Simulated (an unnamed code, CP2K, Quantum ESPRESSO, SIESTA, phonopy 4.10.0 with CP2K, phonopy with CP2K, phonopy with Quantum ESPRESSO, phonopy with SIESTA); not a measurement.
# NiTe2 (Melonite): modes at Γ in several programs, part 2 of 2

Aim: the zone-centre modes of NiTe2 (Melonite) from the forces on displaced atoms, in more than one program.

Quantum ESPRESSO 7.5; DFT LDA, scalar-relativistic, plane waves, JTH PAW pseudopotentials (first level; the others are named where they enter).

So far, highest optical zone-centre mode (no LO-TO term) (cm⁻¹): step 5 (force constants by phonopy, Quantum ESPRESSO LDA (own cell)) 237; step 8 (force constants by phonopy, SIESTA LDA SZP (own cell)) 237.

The database entry behind the starting cell differs from later determinations by our own check (c about 0.7 % long), so it need not match the best structure at ambient conditions.

## Step 11: Displaced cells, CP2K LDA DZVP-MOLOPT-SR-GTH

forces.py reads:

```python
import os
import numpy as np
from ase.io import read, write
from ase.units import Rydberg
from ase.calculators.cp2k import CP2K
from glob import glob

INP = '''&FORCE_EVAL
 &DFT
  &XC
   &XC_FUNCTIONAL PADE
   &END
  &END
  &MGRID
   REL_CUTOFF 60
  &END
  &QS
   EPS_DEFAULT 1E-12
  &END
  &KPOINTS
   SCHEME MONKHORST-PACK 12 12 8
   GAMMA_CENTERED T
  &END
  &SCF
   EPS_SCF 2E-8
   SCF_GUESS ATOMIC
   ADDED_MOS 8
   &DIAGONALIZATION
   &END
   &MIXING
    METHOD BROYDEN_MIXING
    ALPHA 0.2
    NBUFFER 10
   &END
   &SMEAR
    METHOD FERMI_DIRAC
    ELECTRONIC_TEMPERATURE 1160
   &END
  &END
 &END
&END'''

def calculator(label):
    return CP2K(command='mpirun -n 4 cp2k.psmp -s', label=label, xc=None, basis_set='DZVP-MOLOPT-SR-GTH', basis_set_file='BASIS_MOLOPT',
                potential_file='GTH_POTENTIALS', pseudo_potential='GTH-PADE', cutoff=1200 * Rydberg, max_scf=200,
                stress_tensor=False, print_level='MEDIUM', inp=INP)

forces = []
for name in sorted(glob('POSCAR-*')):
    atoms = read(name, format='vasp')
    atoms.calc = calculator(name.replace('POSCAR', 'disp'))
    forces.append(atoms.get_forces())
    print(name, 'energy', round(atoms.get_potential_energy(), 6), 'eV  largest force', round(float(abs(forces[-1]).max()), 5), 'eV/A', flush=True)
    atoms.calc.close()
np.save('forces.npy', np.array(forces))
```

POSCAR reads:

```
Ni Te
 1.0000000000000000
     3.7995260855997222    0.0000000000000000    0.0000000000000000
    -1.8997630177998612    3.2904861269047627    0.0000000000000000
     0.0000000000000000    0.0000000000000000    5.0454089999999994
 Ni  Te 
   1   2
Direct
  0.0000000000000000  0.0000000000000000  0.0000000000000000
  0.3333333333333333  0.6666666666666666  0.2566604000000001
  0.6666666666666666  0.3333333333333333  0.7433396000000001
```

displace.py reads:

```python
import phonopy
from phonopy.interface.calculator import read_crystal_structure, write_supercells_with_displacements

cell, info = read_crystal_structure('POSCAR', interface_mode='vasp')
ph = phonopy.Phonopy(cell, supercell_matrix=[1, 1, 1], primitive_matrix='P')
ph.generate_displacements(distance=0.03)
write_supercells_with_displacements('vasp', ph.supercell, ph.supercells_with_displacements)
ph.save('phonopy_disp.yaml')
print(len(ph.supercells_with_displacements), 'displaced supercells of', len(ph.supercell), 'atoms')
```

Run with:

```console
python displace.py
python forces.py
```

Numbers from this step:

```
net force left over, by displaced cell : 1.90e-4, 0, 0 eV/Å
```

The largest force components lie between 0.18 and 0.20 eV/Å.

## Step 12: From forces to phonons, CP2K LDA DZVP-MOLOPT-SR-GTH

phonons.py reads:

```python
import numpy as np
import phonopy

ph = phonopy.load('phonopy_disp.yaml', produce_fc=False, is_nac=False)
f = np.load('forces.npy')
ph.forces = f - f.mean(axis=1, keepdims=True)
ph.produce_force_constants()
ph.symmetrize_force_constants()
ph.run_qpoints([[0, 0, 0]])
print('THz', np.round(ph.qpoints.frequencies[0], 3))
ph.set_irreps([0, 0, 0], degeneracy_tolerance=0.05)
ph.show_irreps()
```

Run with:

```console
python phonons.py
```

Numbers from this step:

- highest optical zone-centre mode (no LO-TO term): 233.5 cm⁻¹
- lowest optical zone-centre mode: 94.93 cm⁻¹

No LO-TO term; unit eigenvectors of the mass-weighted matrix. Modes at Γ, with each element's share of the kinetic energy:

```
mode  frequency (cm⁻¹)  Ni %  Te %
   1               0.0    19    81
   2               0.0    19    81
   3               0.0    19    81
   4              94.9     0   100
   5              94.9     0   100
   6             158.8     0   100
   7             216.2    81    19
   8             233.5    81    19
   9             233.5    81    19
```

The highest optical mode goes from 237 cm⁻¹ in the first level to 233 cm⁻¹ in the same cell.

## Step 13: The two compared: Quantum ESPRESSO LDA JTH PAW 50 (own cell) and CP2K LDA DZVP-MOLOPT-SR-GTH 1200

Modes are paired by rank here, not by symmetry.

Worked out from the results:

| Property | Result |
| --- | --- |
| root-mean-square difference | 2.61 cm⁻¹ |
| largest difference | 3.58 cm⁻¹ |

Mode numbers are those of the first run; the acoustic modes at Γ are left out. Frequencies side by side, by row:

```csv
q (reciprocal lattice),mode,Quantum ESPRESSO LDA JTH PAW 50 (own cell) (cm⁻¹),CP2K LDA DZVP-MOLOPT-SR-GTH 1200 (cm⁻¹)
0 0 0,4,95.66,94.93
0 0 0,5,95.66,94.93
0 0 0,6,155.2,158.8
0 0 0,7,218.5,216.2
0 0 0,8,236.8,233.5
0 0 0,9,236.8,233.5
```

The largest difference on the solved modes is 3.6 cm⁻¹, 1.5 % of the first level's highest frequency, between 155 and 159 cm⁻¹ as paired by rank.

## Step 14: All levels side by side

Results are set side by side.

Optical modes at the zone centre, no LO-TO term. Levels:

```csv
level,volume (Å³/atom),highest (cm⁻¹),median (cm⁻¹),lowest optical (cm⁻¹),imaginary modes
Quantum ESPRESSO LDA JTH PAW 50 (own cell),21.03,236.8,186.9,95.7,0
SIESTA LDA SZP (own cell),21.09,237.2,196.1,111.4,0
CP2K LDA DZVP-MOLOPT-SR-GTH 1200,21.03,233.5,187.5,94.9,0
```

The highest mode spans 233.5 to 237.2 cm⁻¹ over the rows.

## Step 15: Results

```
space group after relaxation                                                : P-3m1
highest and lowest optical mode, Quantum ESPRESSO LDA JTH PAW 50 (own cell) : 237 and 96 cm⁻¹
highest and lowest optical mode, SIESTA LDA SZP (own cell)                  : 237 and 111 cm⁻¹
highest and lowest optical mode, CP2K LDA DZVP-MOLOPT-SR-GTH 1200           : 234 and 95 cm⁻¹
highest optical zone-centre mode (no LO-TO term) (first level)              : 236.8 cm⁻¹
```

What this shows: With Quantum ESPRESSO LDA the optical modes of NiTe2 (Melonite) at the zone centre run from 96 to 237 cm⁻¹, so it is stable at Γ. In the first level's cell, CP2K LDA DZVP-MOLOPT-SR-GTH 1200 misses Quantum ESPRESSO LDA JTH PAW 50 by 1.1 % of its highest frequency (root mean square). Each in its own relaxed cell, SIESTA LDA SZP misses Quantum ESPRESSO LDA JTH PAW 50 by 5.2 % of its highest frequency (root mean square). SIESTA LDA SZP (own cell) and CP2K LDA DZVP-MOLOPT-SR-GTH 1200 stand 5.0 % apart by the same measure. Where modes are paired by rank, a crossing of modes can hide larger changes than these shares show. No row of the table has an imaginary mode at the zone centre; other wavevectors were not solved. These are harmonic frequencies at zero temperature: anharmonic shifts and linewidths and thermal expansion are left out. Spin-orbit coupling is left out, which can matter for the heavy elements here. In a metal the frequencies hang on the k mesh and the smearing, most of all near Kohn anomalies. The runs are without spin polarisation, although the cell has an odd electron count or an open d or f shell, so a magnetic state was not tested. The unnamed code's run uses PAW files made for PBE under another functional. The electrons are smeared by 0.0999611 and 0.1 eV in the forces, which acts like an electron temperature; in a metal or semimetal, modes can move by several per cent with it and with the k mesh.

[Host names and launcher messages were left out of these logs when they were recorded.]

[Logs are printed without paths, hosts, clocks, repeated set-up lines and the standing remarks that a program may print on its own settings, such as how far it seeks lower states.]

[Hosts, paths, dates, database ids (printed as entryN), source tags and the programs' standing remarks are cut or masked in the printed files.]
